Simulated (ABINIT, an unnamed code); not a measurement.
Two runs on BN (R3m).

Symmetry: R3m, No. 160, trigonal system. Conventional cell: a = 2.502 Å, b = 2.502 Å, c = 10.119 Å, α = 90.00°, β = 90.00°, γ = 120.00°. Nearest to B lie 3 N at 1.44 Å. Nearest to N lie 3 B at 1.44 Å. Farther neighbours and most contacts between anions are not listed.

```
B N
1.0
     1.25112    0.72234    3.37293
    -1.25112    0.72234    3.37293
     0.00000   -1.44467    3.37293
B N
1 1
Direct
  0.99967 0.99967 0.99967
  0.33276 0.33276 0.33276
```

The cell and positions are those that the Materials Project relaxed with its own functionals (PBE, PBE+U or r2SCAN), kept fixed. This is not the form that BN usually takes at ambient conditions.

The first (ABINIT, G0W0 on LDA, norm-conserving files, 6×6×6 mesh, 16 bands, screening to 114.3 eV, Godby-Needs plasmon pole) moved the gap on the mesh from 4.13 eV to 5.79 eV.

Q: What gap does the second give (ABINIT, G0W0 on LDA, norm-conserving files, 6×6×6 mesh, 16 bands, screening to 114.3 eV, contour deformation)?

5.82 eV, that is +0.03 eV from the first. These two treatments agree here; that need not hold for other pole counts or grids.

In the G0W0 run levels were corrected at 3 k points alone, so a gap called «on the mesh» is the least over those, and an edge elsewhere would be missed.

A denser mesh or path gives a starting gap of 4.08 eV: the GW mesh misses a band edge, so its gaps are not the fundamental one.

Wall times in the study that this comes from, which may hold more runs than are used here (ABINIT, LDA, BN, 2 atoms, cutoff 36 Ha), all on 1 thread of Arm Neoverse V1, shared host:

| run | k-mesh | bands | screening cutoff | frequencies | wall time |
| --- | --- | --- | --- | --- | --- |
| SCF | 10×10×10 | – | – | – | 60 s |
| states at fixed density | 6×6×6 | 37 | – | – | 35 s |
| screening | 6×6×6 | 16 | 4.2 Ha | plasmon pole | 41 s |
| G0W0 self-energy | 6×6×6 | 16 | 4.2 Ha | plasmon pole | 8.5 s |
| screening | 6×6×6 | 16 | 4.2 Ha | – | 43 s |
| G0W0 self-energy | 6×6×6 | 16 | 4.2 Ha | contour deformation | 8.4 s |

Each time is that of one step. Some steps read the files of earlier runs, which need not all be listed here.

[Paths, hosts, dates, memory and timing lines, banners, echoed tables and standing remarks are left out of the program output.]

[Logs are printed without paths, hosts, clocks, repeated set-up lines and the standing remarks that a program may print on its own settings, such as how far it seeks lower states.]

[Runs of the session that timed out or met a known fault of the program may be left out.]

[Hosts, paths, dates, database ids (printed as entryN), source tags and the programs' standing remarks are cut or masked in the printed files.]

[G0W0 gaps are taken among the corrected bands and points alone; a level outside them can change the order at an edge.]

[Where the unnamed code stands beside ABINIT at settings called matched, ABINIT's density can come from a denser mesh and the files from another edition; pairs whose starting gaps differed by over 0.03 eV were left out, so agreement reads better than it is.]
